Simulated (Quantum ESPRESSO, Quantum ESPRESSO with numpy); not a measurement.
**KI: polar coupling, polarons and model mobilities**

Estimate the carrier mobilities of KI from masses, dielectric constants, phonons and deformation potentials. The cell was relaxed beforehand at this level; its volume lies 11.4 % under that of the starting entry.

Method: DFT LDA, scalar-relativistic, plane waves, PseudoDojo norm-conserving pseudopotentials, in Quantum ESPRESSO 7.5.

**1. The structure**

Symmetry: Pm-3m, No. 221, cubic system. Conventional cell: a = 4.121 Å, b = 4.121 Å, c = 4.121 Å, α = 90.00°, β = 90.00°, γ = 90.00°. Nearest to K lie 8 I at 3.57 Å. Nearest to I lie 8 K at 3.57 Å. Farther neighbours and most contacts between anions are not listed.

**2. Ground state**

The self-consistent density of the unstrained cell, on which its band runs build.

File scf.in:

```
&control
   calculation = 'scf'
   prefix = 'x'
   outdir = './tmp'
   pseudo_dir = './pseudo'
   tprnfor = .true.
   tstress = .true.
/
&system
   ibrav = 0
   nat = 2
   ntyp = 2
   ecutwfc = 72.0
   occupations = 'fixed'
   nbnd = 10
/
&electrons
   conv_thr = 1.0d-12
   mixing_beta = 0.7
   electron_maxstep = 100
/
ATOMIC_SPECIES
 K      39.0983  K.upf
 I     126.9045  I.upf
CELL_PARAMETERS angstrom
     4.120998031    0.000000000    0.000000000
     0.000000000    4.120998031    0.000000000
     0.000000000    0.000000000    4.120998031
ATOMIC_POSITIONS crystal
 K      0.000000000   0.000000000   0.000000000
 I      0.500000000   0.500000000   0.500000000
K_POINTS automatic
 6 6 6 0 0 0
```

Command:

```sh
> OMP_NUM_THREADS=1 mpirun -n 4 pw.x -nk 4 -in scf.in > scf.out
```

What it wrote:

```text
Program PWSCF v.7.5

     This program is part of the open-source Quantum ESPRESSO suite
     for quantum simulation of materials; please cite
         "P. Giannozzi et al., J. Phys.:Condens. Matter 21 395502 (2009);
         "P. Giannozzi et al., J. Phys.:Condens. Matter 29 465901 (2017);
         "P. Giannozzi et al., J. Chem. Phys. 152 154105 (2020);
     in publications or presentations arising from this work. More details at

     Message from routine setup:
[...]
Total force =     0.000000     Total SCF correction =     0.000000

     Computing stress (Cartesian axis) and pressure

          total   stress  (Ry/bohr**3)                   (kbar)     P=       -0.04
  -0.00000024   0.00000000   0.00000000           -0.04        0.00        0.00
   0.00000000  -0.00000024   0.00000000            0.00       -0.04        0.00
   0.00000000   0.00000000  -0.00000024            0.00        0.00       -0.04

     Writing all to output data dir ./tmp/x.save/ :
     XML data file, charge density, pseudopotentials, collected wavefunctions

   JOB DONE.
[key lines of the parts left out:]
!    total energy              =     -86.08570374 Ry
convergence has been achieved in   9 iterations
```

It took 5.9 s on 4 MPI ranks of Arm Neoverse V1, shared host; peak memory 0.08 GiB; 23 s of CPU time.

Numbers from this step:

* free energy: -1171.2557 eV
* energy per atom: -585.6278 eV
* volume per atom: 34.99 Å³
* pressure: -0.004 GPa
* gap on the ground-state mesh: 3.318 eV

At this level the gap is 3.32 eV on the k-mesh of the self-consistent run, which can miss the band edges.

**3. Effective masses**

Central differences along 13 directions give the curvature at each extremum. Two step lengths are used, which the caption names.

File bands.in:

```
&control
  verbosity = 'high'
   calculation = 'bands'
   prefix = 'x'
   outdir = './tmp'
   pseudo_dir = './pseudo'
/
&system
  nbnd = 16
   ibrav = 0
   nat = 2
   ntyp = 2
   ecutwfc = 72.0
   occupations = 'fixed'
/
&electrons
  diago_full_acc = .true.
  diago_thr_init = 1.0d-9
   conv_thr = 1.0d-12
   mixing_beta = 0.7
   electron_maxstep = 100
/
ATOMIC_SPECIES
 K      39.0983  K.upf
 I     126.9045  I.upf
CELL_PARAMETERS angstrom
     4.120998031    0.000000000    0.000000000
     0.000000000    4.120998031    0.000000000
     0.000000000    0.000000000    4.120998031
ATOMIC_POSITIONS crystal
 K      0.000000000   0.000000000   0.000000000
 I      0.500000000   0.500000000   0.500000000
K_POINTS crystal
 159
   0.000000000  0.000000000  0.000000000 1
   0.005247018  0.000000000  0.000000000 1
   0.000000000  0.005247018  0.000000000 1
   0.000000000  0.000000000  0.005247018 1
   0.003710202  0.003710202  0.000000000 1
   0.003710202 -0.003710202  0.000000000 1
   0.003710202  0.000000000  0.003710202 1
   0.003710202  0.000000000 -0.003710202 1
      [... 151 more points cut here ...]
```

Command:

```sh
> OMP_NUM_THREADS=1 mpirun -n 4 pw.x -nk 4 -in bands.in > bands.out
```

What it wrote:

```text
[banner, memory and clock lines left out]
Program PWSCF v.7.5

     Atomic positions and unit cell read from directory:
     ./tmp/x.save/

     Message from routine setup:
     using ibrav=0 with symmetry is DISCOURAGED, use correct ibrav instead

     G-vector sticks info

     bravais-lattice index     =            0
     lattice parameter (alat)  =       7.7876  a.u.
     unit-cell volume          =     472.2846 (a.u.)^3
     number of atoms/cell      =            2
     number of atomic types    =            2
     number of electrons       =        16.00
[...]
k = 0.0052 0.0000 0.0000 (  4945 PWs)   bands (ev):

   -25.2511  -8.9004  -8.9003  -8.9003  -7.8985   3.2870   3.2881   3.2881
[...]
k = 0.0000 0.0052 0.0000 (  4945 PWs)   bands (ev):

[...]
k = 0.0000 0.0000 0.0052 (  4945 PWs)   bands (ev):

[...]
[... levels at further points cut ...]
          k = 0.0303-0.5303-0.5303 (  4844 PWs)   bands (ev):

   -25.2334  -9.0422  -9.0386  -8.8667  -7.4207   1.6514   1.6639   3.6917
     7.3073   9.2945  10.3031  10.3279  12.8740  12.9704  13.5165  13.8019

     XML data file, pseudopotentials, collected wavefunctions
```

Elapsed: 43 s, on 4 MPI ranks; peak memory 0.08 GiB; 2.9 min of CPU time.

Numbers from this step:

| Item | Value |
| --- | --- |
| gap | 3.318 eV |
| least direct gap at the extrema | 3.527 eV |

Principal masses from central differences at 0.008 and 0.03 1/Å; none where several bands meet, where no mass tensor could be fitted or where the gap at the point is too small for a parabola; 0.04 and 0.08 1/Å away from Γ, extrapolated to zero step, since the plane-wave count jumps with k. Band extrema:

```tsv
band	point	k1	k2	k3	valleys in the zone	degeneracy	E - E_VBM (eV)	direct gap there (eV)	m1 (m_e)	m2 (m_e)	m3 (m_e)	DOS mass of one valley (m_e)	conductivity mass (m_e)	non-parabolicity (1/eV)
conduction	Γ	0	0	0	1	1	3.318	3.758	0.261	0.261	0.261	0.261	0.261	-
conduction	M	0	0.5	0.5	3	1	3.527	3.527	0.404	0.404	0.646	0.472	0.461	-
valence	M	0	0.5	0.5	3	1	0	3.527	0.285	2.04	2.04	1.06	0.668	-
```

The refined gap is 3.318 eV, within a few meV of the value on the ground-state mesh. Spin–orbit coupling is left out, and with these heavy atoms it can move the edges and change the masses.

**4. Deformation potentials**

Levels of different cells share no zero. Differences between bands need none; single edges are taken against the potential at the nuclei and a deep semicore band.

This step: DFT LDA, scalar-relativistic, plane waves, PseudoDojo norm-conserving pseudopotentials (Quantum ESPRESSO with numpy post-processing).

This step gave:

| Quantity | Value |
| --- | --- |
| bulk modulus | 19.5 GPa |
| conduction volume potential | -2.875 eV, from the deepest semicore band |
| valence volume potential | 0.246 eV, from the deepest semicore band |
| C11 | 44.9 GPa |
| C12 | 6.8 GPa |
| C44 | 5.8 GPa |
| effective acoustic potentials | 2.88 eV, electrons, as the scattering model takes them: the volume part, with a shear part where a uniaxial potential or b and d were obtained; below cubic symmetry the r.m.s. over the strain directions that were run, each counted once |
| volume deformation potential of the gap | -3.121 eV, dE_gap/dlnV |
| pressure coefficient of the gap | 159.6 meV/GPa |

Central differences at +-0.01; hydro per unit volume strain; trig: xy = yz = xz; mean over a degenerate set; potential at the nuclei: smooth potential under a Gaussian of 0.2 Å, mean over atoms; neither reference gives absolute potentials. Deformation, by row:

```tsv
strain	band	point	kx (Å⁻¹)	ky (Å⁻¹)	kz (Å⁻¹)	dE/d(strain), from the electrostatic potential at the nuclei (eV)	the same from the deepest semicore band (eV)	lowest branch less the mean (eV)	highest branch less the mean (eV)
hydro	conduction	Γ	0	0	0	-3.575	-2.875	-	-
hydro	conduction	M	0	-0.762	-0.762	0.934	1.633	-	-
hydro	valence	M	0	-0.762	-0.762	-0.454	0.246	-	-
zz	conduction	Γ	0	0	0	-3.561	-2.86	-	-
zz	conduction	M	0	-0.762	-0.762	0.268	0.969	-	-
zz	conduction	M	-0.762	-0.762	0	2.261	2.962	-	-
zz	valence	M	0	-0.762	-0.762	1.58	2.281	-	-
zz	valence	M	-0.762	-0.762	0	-4.527	-3.826	-	-
trig	conduction	Γ	0	0	0	0.019	0.019	-	-
trig	conduction	M	0	-0.762	-0.762	-0.006	-0.006	-	-
trig	valence	M	0	-0.762	-0.762	-0.001	-0.002	-	-
```

One per cent more volume, by uniform scaling, moves the gap of 3.32 eV by -31 meV.

**5. Zone-centre phonons and dielectric response**

Polar scattering is set by the two dielectric constants and the longitudinal optical modes, which linear response at the zone centre gives.

This step: DFT LDA, scalar-relativistic, plane waves, PseudoDojo norm-conserving pseudopotentials (Quantum ESPRESSO 7.5).

File ph.in:

```
phonons
&inputph
   prefix = 'x'
   outdir = './tmp'
   fildyn = 'g.dyn'
   tr2_ph = 1.0d-16
   epsil = .true.
/
0.000000000 0.000000000 0.000000000
```

scf.in is that of step 2.

Command:

```sh
> OMP_NUM_THREADS=1 mpirun -n 4 ph.x -nk 4 -in ph.in > ph.out
```

What it wrote:

```text
[banner, memory and clock lines left out]
Program PHONON v.7.5

     ./tmp/x.save/

     IMPORTANT: XC functional enforced from input :
     Exchange-correlation= PW
                           (   1   4   0   0   0   0   0)
     Any further DFT definition will be discarded
     Please, verify this is what you really want

     G-vector sticks info

     Reading collected, re-writing distributed wavefunctions in ./tmp/

     Number and degeneracy of irreps per q-point
       N         xq(1)         xq(2)         xq(3)   N irreps
[...]
freq (    1) =       0.089024 [THz] =       2.969530 [cm-1]
     freq (    2) =       0.089024 [THz] =       2.969530 [cm-1]
     freq (    3) =       0.089024 [THz] =       2.969530 [cm-1]
     freq (    4) =       2.635843 [THz] =      87.922273 [cm-1]
     freq (    5) =       2.635843 [THz] =      87.922273 [cm-1]
     freq (    6) =       2.635843 [THz] =      87.922273 [cm-1]
 **************************************************************************

     Mode symmetry, O_h (m-3m)  point group:

     freq (   1-   3) =          3.0  [cm-1]   --> T_1u G_15  G_4- I
     freq (   4-   6) =         87.9  [cm-1]   --> T_1u G_15  G_4- I
```

Wall time 87 s (4 MPI ranks); peak memory 0.23 GiB; 5.8 min of CPU time.

Numbers from this step:

| Item | Value |
| --- | --- |
| Γ frequencies | 2.97, 2.97, 2.97, 87.92, 87.92, 87.92 cm⁻¹ (negative: imaginary), no sum rule, no LO-TO term |
| Γ symmetry | T_1u G_15 G_4- I, T_1u G_15 G_4- I, T_1u G_15 G_4- I, T_1u G_15 G_4- I, T_1u G_15 G_4- I, T_1u G_15 G_4- I |

ε∞:

```
3.63 0.00 0.00
0.00 3.63 0.00
0.00 0.00 3.63
```

Born charge (rows field, columns displacement), before the sum rule (e), principal values of the symmetric part by kind of site:

```tsv
atom	atoms with these values	low	middle	high	mean
K1	1	1.23	1.23	1.23	1.23
I2	1	-1.25	-1.25	-1.25	-1.25
```

In full for I2:

```
-1.25  0.00  0.00
 0.00 -1.25  0.00
 0.00  0.00 -1.25
```

Normalised displacements of the dynamical-matrix file; no sum rule. The modes at Γ (shares of kinetic energy by element, %):

```tsv
mode	frequency (cm⁻¹)	symmetry	K %	I %
1	3.0	T_1u G_15 G_4- I	24	76
2	3.0	T_1u G_15 G_4- I	24	76
3	3.0	T_1u G_15 G_4- I	24	76
4	87.9	T_1u G_15 G_4- I	76	24
5	87.9	T_1u G_15 G_4- I	76	24
6	87.9	T_1u G_15 G_4- I	76	24
```

Displacements in mode 4 (87.9 cm⁻¹), the largest set to 1:
```
K1   0.00 -1.00  0.00
I2   0.00  0.31  0.00
```

The ε∞ is isotropic, 3.63. Mean Born charge (rows field, columns displacement), before the sum rule: K1 1.23, I2 -1.25 e.

**6. Modes, infrared intensities and the static constant**

The dynamical matrix is diagonalised with the sum rule, and the modes' dipoles give the ionic part of the static constant.

File dynmat.in:

```
&input
   fildyn = 'g.dyn'
   asr = 'simple'
   fileig = 'dynmat.eig'
   lperm = .true.
/
```

Command:

```sh
> dynmat.x -in dynmat.in > dynmat.out
```

What it wrote:

```text
[banner, memory and clock lines left out]
Program DYNMAT v.7.5

     Reading Dynamical Matrix from file g.dyn
     ...Force constants read
     ...epsilon and Z* read
     A direction for q was not specified:TO-LO splitting will be absent

     Polarizability (A^3 units)
     multiply by 0.532684 for Clausius-Mossotti correction
        14.657461    0.000000    0.000000
         0.000000   14.657461    0.000000
         0.000000    0.000000   14.657461

     IR activities are in (D/A)^2/amu units

# mode   [cm-1]    [THz]      IR
    1     -0.00   -0.0000    0.0000
    2     -0.00   -0.0000    0.0000
    3     -0.00   -0.0000    0.0000
    4     87.87    2.6343    1.1859
    5     87.87    2.6343    1.1859
    6     87.87    2.6343    1.1859

Electronic dielectric permittivity tensor (relative, adimensional)
[...]
... with zone-center polar mode contributions
[...]
0.000000    8.312512   -0.000000
        -0.000000   -0.000000    8.312512
```

Wall time 0.45 s (1 thread); peak memory 0.23 GiB.

Numbers from this step:

* frequencies: 0, 0, 0, 87.87, 87.87, 87.87 cm⁻¹

Unit eigenvectors of the mass-weighted matrix after the sum rule; no LO-TO term. Modes at Γ, with each element's share of the kinetic energy:

```tsv
mode	frequency (cm⁻¹)	symmetry	K %	I %
1	0.0	T_1u G_15 G_4- I	24	76
2	0.0	T_1u G_15 G_4- I	24	76
3	0.0	T_1u G_15 G_4- I	24	76
4	87.9	T_1u G_15 G_4- I	76	24
5	87.9	T_1u G_15 G_4- I	76	24
6	87.9	T_1u G_15 G_4- I	76	24
```

Each mode apart, no LO-TO term. Lines of the infrared spectrum (strongest = 100):

```tsv
position (cm⁻¹)	lines merged	label	IR intensity, relative
88	3	T_1u G_15 G_4- I	100
```

ε₀ (ions relaxed, fixed cell):

```
8.31 0.00 0.00
0.00 8.31 0.00
0.00 0.00 8.31
```

The highest mode in this list at Γ, 87.9 cm⁻¹, is mostly motion of K (76 % of the kinetic energy). The infrared spectrum is led by the line at 88 cm⁻¹ (T_1u G_15 G_4- I).

**7. Zone-centre modes with the field of longitudinal waves**

File dynmat.in:

```
&input
   fildyn = 'g.dyn'
   asr = 'simple'
   fileig = 'dynmat.eig'
   q(1) = 1.0
   q(2) = 0.0
   q(3) = 0.0
/
```

Command:

```sh
> dynmat.x -in dynmat.in > dynmat.out
```

What it wrote:

```text
[banner, memory and clock lines left out]
Program DYNMAT v.7.5

     Reading Dynamical Matrix from file g.dyn
     ...Force constants read
     ...epsilon and Z* read

     Polarizability (A^3 units)
     multiply by 0.532684 for Clausius-Mossotti correction
        14.657461    0.000000    0.000000
         0.000000   14.657461    0.000000
         0.000000    0.000000   14.657461

     IR activities are in (D/A)^2/amu units

# mode   [cm-1]    [THz]      IR
    1     -0.00   -0.0000    0.0000
    2      0.00    0.0000    0.0000
    3      0.00    0.0000    0.0000
    4     87.87    2.6343    1.1859
    5     87.87    2.6343    1.1859
    6    132.94    3.9853    1.1859
```

It took 0.45 s on 1 thread; peak memory 0.23 GiB.

This step gave:

| Item | Value |
| --- | --- |
| frequencies | 0, 0, 0, 87.87, 87.87, 132.9 cm⁻¹ |

**8. Models fed with these numbers**

The masses and dielectric data now enter closed formulas: Feynman's polaron for polar coupling, and, with the potentials and the stiffness, relaxation times for acoustic, polar and impurity scattering.

This step: DFT LDA, scalar-relativistic, plane waves, PseudoDojo norm-conserving pseudopotentials (Quantum ESPRESSO with numpy post-processing).

Numbers from this step:

| Quantity | Value |
| --- | --- |
| electron hydrogenic level | 51.3 meV, effective-mass donor or acceptor, conductivity mass and static constant |
| electron bohr radius | 16.9 Å |

Parabolic valleys; elastic rates added, polar scattering with in-scattering (Rode's ladder). Electrons at 300 K, model:

```tsv
n = N_ionised (cm^-3)	mobility (cm²/Vs)	|S| (uV/K)	conductivity (S/cm)	power factor (uW/cm K²)
1.00e15	73.1	932	0.0117	0.0102
1.00e16	72.7	734	0.117	0.0628
1.00e17	70.9	539	1.14	0.33
1.00e18	67.1	348	10.7	1.3
1.00e19	69.5	166	111	3.08
1.00e20	80.6	48	1290	3.01
```

Isotropic Froehlich model, one effective LO mode; binding, v, w, mass and radius near 0 K, while the mobility takes v and w at 300 K. Polarons, by row:

```tsv
carrier	Froehlich alpha	alpha hw (meV)	Feynman binding energy (meV)	v	w	model mass v²/w² (band masses)	radius (Å)	Hellwarth mobility at 300 K (cm²/Vs)
electron	2.27	37.5	38.9	3.24	2.63	1.53	48.8	49.7
hole	4.58	75.5	81.8	3.84	2.18	3.11	15.9	6.24
```

300 K, model. The mobility, electron, mobility by carriers:

```tsv
carriers (cm^-3)	mobility, electron, mobility (cm²/Vs)
1.0e15	73.1
1.0e16	72.7
1.0e17	70.9
1.0e18	67.1
1.0e19	69.5
1.0e20	80.6
```

Models at n = N_ionised = 1e16 cm^-3; no intervalley or optical deformation scattering. Electron mobility against temperature; values in cm²/Vs:

```tsv
temperature (K)	Hellwarth polaron	acoustic	polar optical	impurity	total
100	124	37600	321	9410	282
150	79	20500	149	14700	142
200	63.2	13300	104	20500	101
300	49.7	7260	74.1	33300	72.7
400	43.1	4710	62	47300	60.7
500	38.9	3370	54.9	62300	53.5
700	33.6	2040	46.2	95200	44.7
```

Models at n = N_ionised = 1e16 cm^-3; no intervalley or optical deformation scattering. The hole mobility, Hellwarth polaron by temperature:

```tsv
temperature (K)	hole mobility, Hellwarth polaron (cm²/Vs)
100	12.4
150	8.42
200	7.19
300	6.24
400	5.77
500	5.44
700	4.98
```

Formulas: α = (e²/4πε₀ħ)(1/ε∞ − 1/ε₀)√(m/2ħω) with the density-of-states mass of one valley; Feynman's variational v and w at temperature (Ōsaka), with Hellwarth's mobility on the conductivity mass; acoustic rate ∝ D² kT g(E)/C; Brooks–Herring impurities; elastic rates added at each energy, and the polar term solved with its in-scattering on Rode's ladder of energies E ± ħω; hydrogenic level 13.6 eV · m/ε₀² on the conductivity mass. The relaxation-time rows were computed again from the same inputs, since a first pass had left out the in-scattering and read low.

The models took:

| Property | Result |
| --- | --- |
| masses from | DFT LDA, scalar-relativistic, plane waves, PseudoDojo norm-conserving pseudopotentials  |
| coupling from | DFT LDA, scalar-relativistic, plane waves, PseudoDojo norm-conserving pseudopotentials  |
| ε∞ | 3.632  |
| ε static | 8.312  |
| LO energy | 16.48 meV, effective (Hellwarth-Biaggio B) |
| longitudinal modulus | 34.3 GPa |
| potential reference | deepest semicore band  |
| electron DOS mass | 0.261 m_e, one valley and band |
| electron conductivity mass | 0.261 m_e |
| electron valleys or bands | 1  |
| electron deformation potential | 2.88 eV (0.5 at least) |
| hole DOS mass | 1.06 m_e, one valley and band |
| hole conductivity mass | 0.668 m_e |
| hole valleys or bands | 3  |

**9. What came out**

| Item | Value |
| --- | --- |
| electron polaron | α = 2.27, binding 38.9 meV, Hellwarth mobility (polar modes) 49.7 cm²/Vs at 300 K |
| hole polaron | α = 4.58, binding 81.8 meV, Hellwarth mobility (polar modes) 6.24 cm²/Vs at 300 K |
| electron mobility, model, 300 K, 1e17 cm⁻³ | 70.9 cm²/Vs |
| electron hydrogenic level | 51.3 meV, effective-mass donor or acceptor, conductivity mass and static constant |
| electron bohr radius | 16.9 Å |

**Reading.** The relaxation-time mobilities include in-scattering, computed again from the inputs after a first pass without it. Both carriers couple with intermediate strength, and form large polarons of raised mass. No relaxation-time mobility is given for the hole: its polar coupling is too strong for a scattering picture. The continuum model cannot tell whether a carrier traps itself on a few atoms, as holes do in many halides and oxides. Two models stand side by side: the polaron model dresses the carrier and counts polar modes alone, while the relaxation-time model keeps the bare mass and adds acoustic and impurity scattering, so their mobilities need not agree. Hellwarth's formula also reads low where kT is well under the phonon energy, by about 3kT/2ħω. For electrons at 300 K and 1e16 cm⁻³ the polar optical scattering limits the model's mobility. These are closed-form models on parabolic, isotropic bands, good for trends. They leave out intervalley, optical deformation and piezoelectric scattering, so where polar coupling is weak the mobilities can be several times too high, for holes up to ten times. The order of the valleys is fragile: by their volume potentials in LDA the M valley drops below the Γ valley at a volume change of about -4.6 %. Semilocal functionals usually give gaps that are too small, and light masses that are too light along with them. Spin–orbit coupling is left out, which can shift and split bands of the heavier elements.

[Launcher and loader lines and one remark on files are left out of these logs.]

[Logs are printed without paths, hosts, clocks, repeated set-up lines and the standing remarks that a program may print on its own settings, such as how far it seeks lower states.]

[Hosts, paths, dates, database ids (printed as entryN), source tags and the programs' standing remarks are cut or masked in the printed files.]
